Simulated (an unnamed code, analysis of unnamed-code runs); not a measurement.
# LaScO3 (Pnma), nudged elastic band: V_O hop (3.0 Å) (q = 0), part 4 of 4

Wanted: path and barrier of a jump of O in LaScO3 (Pnma) at charge 0. The case: V_O hop (3.0 Å), in a cell of 40 host atoms with 1 O taken out.

unnamed code; plane-wave PAW DFT, PBE; nudged elastic band between two relaxed defect structures.

So far, barrier forward (eV): step 4 (nudged elastic band, charge 0) 1.79.

## Step 5: Saddle search from image 3

A minimum-mode search from an image of the band needs no end points, and checks the top by another method.

This step: plane-wave PAW DFT, PBE; minimum-mode saddle search in a defect supercell, started from an image of the band.

q0.saddle/input.yaml reads:

```yaml
crystal:
  lattice:
    - [0.0, 8.14383348, 5.69789441]
    - [5.83496955, 0.0, 5.69789441]
    - [5.83496955, 8.14383348, 0.0]
  atoms:
    - { symbol: La, position: [0.14797361, 0.86993445, 0.10140352] }
    - { symbol: La, position: [0.67806839, 0.37580895, 0.57406636] }
    - { symbol: La, position: [0.34426213, 0.16145811, 0.38457086] }
    - { symbol: La, position: [0.86096283, 0.64942996, 0.89611702] }
    - { symbol: La, position: [0.13697613, 0.35228424, 0.10893162] }
    - { symbol: La, position: [0.63034941, 0.88057759, 0.60678199] }
    - { symbol: La, position: [0.33949151, 0.65739154, 0.40536399] }
    - { symbol: La, position: [0.85375659, 0.14964437, 0.88696256] }
    - { symbol: Sc, position: [0.24945198, 0.74889403, 0.75420058] }
    - { symbol: Sc, position: [0.75933437, 0.24376574, 0.23953851] }
    - { symbol: Sc, position: [0.25389134, 0.24607022, 0.74561217] }
    - { symbol: Sc, position: [0.74613324, 0.76005763, 0.25229066] }
    - { symbol: Sc, position: [-0.00192186, 0.51271051, 0.5012054] }
    - { symbol: Sc, position: [0.50272986, -0.00666946, 0.00416209] }
    - { symbol: Sc, position: [-0.00017042, -0.00102508, 0.4983135] }
    - { symbol: Sc, position: [0.49729896, 0.50771342, -0.00225649] }
    - { symbol: O, position: [0.29421874, 0.59607647, 0.95422839] }
    - { symbol: O, position: [0.86442366, 0.07185856, 0.39011351] }
    - { symbol: O, position: [0.0947993, 0.30677015, 0.65045325] }
    - { symbol: O, position: [0.59166337, 0.81051128, 0.15643231] }
    - { symbol: O, position: [0.89470032, 0.69296469, 0.3539493] }
    - { symbol: O, position: [0.18240913, 0.91047416, 0.568364] }
    - { symbol: O, position: [0.68470036, 0.40448468, 0.06354672] }
    - { symbol: O, position: [0.17122348, 0.52145864, 0.781682] }
    - { symbol: O, position: [0.65134117, 0.03136607, 0.29618532] }
    - { symbol: O, position: [0.01704176, 0.18510651, 0.0222533] }
    - { symbol: O, position: [0.51573022, 0.67703692, 0.52723209] }
    - { symbol: O, position: [0.27960689, 0.51741664, 0.28333074] }
    - { symbol: O, position: [0.77119315, 0.02705766, 0.77045211] }
    - { symbol: O, position: [0.02815978, 0.27657702, 0.42015417] }
    - { symbol: O, position: [0.51252149, 0.78382553, 0.92254878] }
    - { symbol: O, position: [0.30469165, 0.96858328, 0.74897538] }
    - { symbol: O, position: [0.81105061, 0.47538441, 0.24193295] }
    - { symbol: O, position: [0.51125214, 0.20079559, 0.63353517] }
    - { symbol: O, position: [0.95897302, 0.82738617, 0.97658065] }
    - { symbol: O, position: [0.23958125, 0.95175932, 0.23321885] }
    - { symbol: O, position: [0.73002876, 0.46421392, 0.73434317] }
    - { symbol: O, position: [0.45554021, 0.2333273, 0.06782544] }
    - { symbol: O, position: [0.98304081, 0.71758599, 0.58292009] }
basis:
  ecutwfc: 420
  xc_grid: 2
hamiltonian:
  xc: pbe
kpoints:
  mp_grid: { grid: [1, 1, 1] }
scf:
  occupations: { method: fixed }
  max_iter: 60
output:
  forces: true
saddle:
  mode_guess:
    - [-0.0228, -0.0097, -0.0528]
    - [-0.0145, -0.0257, 0.0145]
[... 3 atom lines left out ...]
    - [-0.0033, 0.0042, -0.0137]
    - [-0.017, 0.0031, -0.0216]
[... 2 atom lines left out ...]
    - [-0.0224, -0.0235, 0.0118]
    - [-0.0451, -0.0333, 0.0329]
[... 6 atom lines left out ...]
    - [0.0777, -0.0349, -0.0164]
    - [0.0114, -0.0335, -0.0312]
[... 4 atom lines left out ...]
    - [0.0025, 0.0158, 0.0036]
[... 1 atom line left out ...]
    - [-0.0128, 0.028, 0.0527]
    - [0.0056, 0.0018, 0.0148]
[... 4 atom lines left out ...]
    - [-0.004, -0.0074, -0.0042]
[... 1 atom line left out ...]
    - [0.4161, 0.7717, -0.4166]
[... 4 atom lines left out ...]
    - [-0.0008, -0.0074, 0.0122]
  f_tol: 0.05
  max_steps: 30
  order_check: false
  dr2_threshold: 1.0e-08
```

On the command line:

```bash
dft run input.yaml --threads 4 --pin off --max-ram 7536MiB --backend cpu --events-out ev --progress --plain --runs-dir out
```

Numbers of over 12 decimals in the logs are rounded to 6 here.

Log:

```text
[...]
Warning: saddle: disabling space-group detection — the unstable mode generally breaks the start geometry's symmetry, and a symmetrised force would hide it, so no spatial operation reduces the k-mesh or symmetrises the density; [...]
[...]
saddle search: every force call converges dr2 to 1.0e-8 eV
Crystal: 39 atoms, lattice volume = 541.517 Å³
Basis set: ecut = 420 eV, 10651 PW (Γ), exchange–correlation on 144×120×144 points (8 copies of the dense FFT grid, shifted against one another)
Bands: 196, of which v1, the nominal top of the filled ones, is band 157 counted from 1 (156 counted from 0)
Symmetry: 1 space group operations
k-points: 1
[...]
SCF iter   1: F=—  HF=-80213.066055 eV  |F-HF|=—  |Δ(HF+E_count)|=         —  Δρ=6.96e-3  dr2=8.63e-1  ethr=1.77e-3  ⟨swp⟩=6.0  Hψ=685  notcnv=0  defer=36
[...]
- { symbol: O, position: [0.864793, 0.071853, 0.389678] }
    - { symbol: O, position: [0.095307, 0.306545, 0.650115] }
    - { symbol: O, position: [0.591421, 0.811028, 0.156774] }
    - { symbol: O, position: [0.894524, 0.692756, 0.354209] }
    - { symbol: O, position: [0.182419, 0.910459, 0.568369] }
    - { symbol: O, position: [0.684402, 0.404776, 0.063756] }
    - { symbol: O, position: [0.171065, 0.521383, 0.782218] }
[...]
- { symbol: O, position: [0.239919, 0.949549, 0.234093] }
    - { symbol: O, position: [0.730461, 0.462820, 0.734640] }
    - { symbol: O, position: [0.454967, 0.233375, 0.067731] }
    - { symbol: O, position: [0.983066, 0.717231, 0.582924] }
  unstable mode:
  mode_guess:
    - [-0.03237134, -0.02797467, -0.05997246]
    - [-0.02796401, -0.05630577, 0.01905479]
    - [0.02341330, 0.00950724, 0.04107358]
    - [-0.02147880, 0.00367422, 0.02079649]
    - [-0.00402236, -0.01529698, -0.01103974]
[...]
- [-0.00026474, -0.11935890, 0.05919082]
    - [-0.00992507, -0.04823769, 0.00548269]
    - [-0.03881950, -0.06515509, 0.01435284]
    - [-0.00698522, -0.02075201, 0.01643692]
[key lines of the parts left out:]
SCF converged after 7 iterations
Free energy (F): -80212.865963 eV
Fermi energy:    12.700577 eV
```

Elapsed: 2.5 min, on 4 threads of Arm Neoverse N1, shared host; peak memory 0.78 GiB; 9.4 min of CPU time.

Read from the output:

| Item | Value |
| --- | --- |
| free energy | -80212.8660 eV |
| barrier forward | 1.794 eV |
| barrier of band | 1.795 eV |

This gives 1.794 eV against the band's 1.795 eV: both methods end at the same energy.

## Step 6: Results

| Property | Result |
| --- | --- |
| barrier forward | 1.79 eV |
| barrier backward | 2.04 eV |
| end less start | -0.24 eV |
| hop length | 2.95 Å |
| band iterations, as the log counts them | 22 |
| saddle search from image 3 | 1.79 eV |

In words: The top of the band lies 1.79 eV above the start and 2.04 eV above the end. With an assumed prefactor of 1e13 per second it gives one hop a second along this one path at about 700 K; whether such hops link up through the crystal wasn't checked. At the top O34 stands 1.92 Å from its nearest Sc, 0.19 Å closer than at the start. Keep in mind: sampling at the zone centre alone can move energies of charged and open-shell states by tenths of an eV or more in cells of this size; periodic copies of the defect are only 8.2 Å apart; spin–orbit coupling, which can matter with heavy atoms, is left out.

[Logs are printed without paths, hosts, clocks, repeated set-up lines and the standing remarks that a program may print on its own settings, such as how far it seeks lower states.]

[Hosts, paths, dates, database ids (printed as entryN), source tags and the programs' standing remarks are cut or masked in the printed files.]
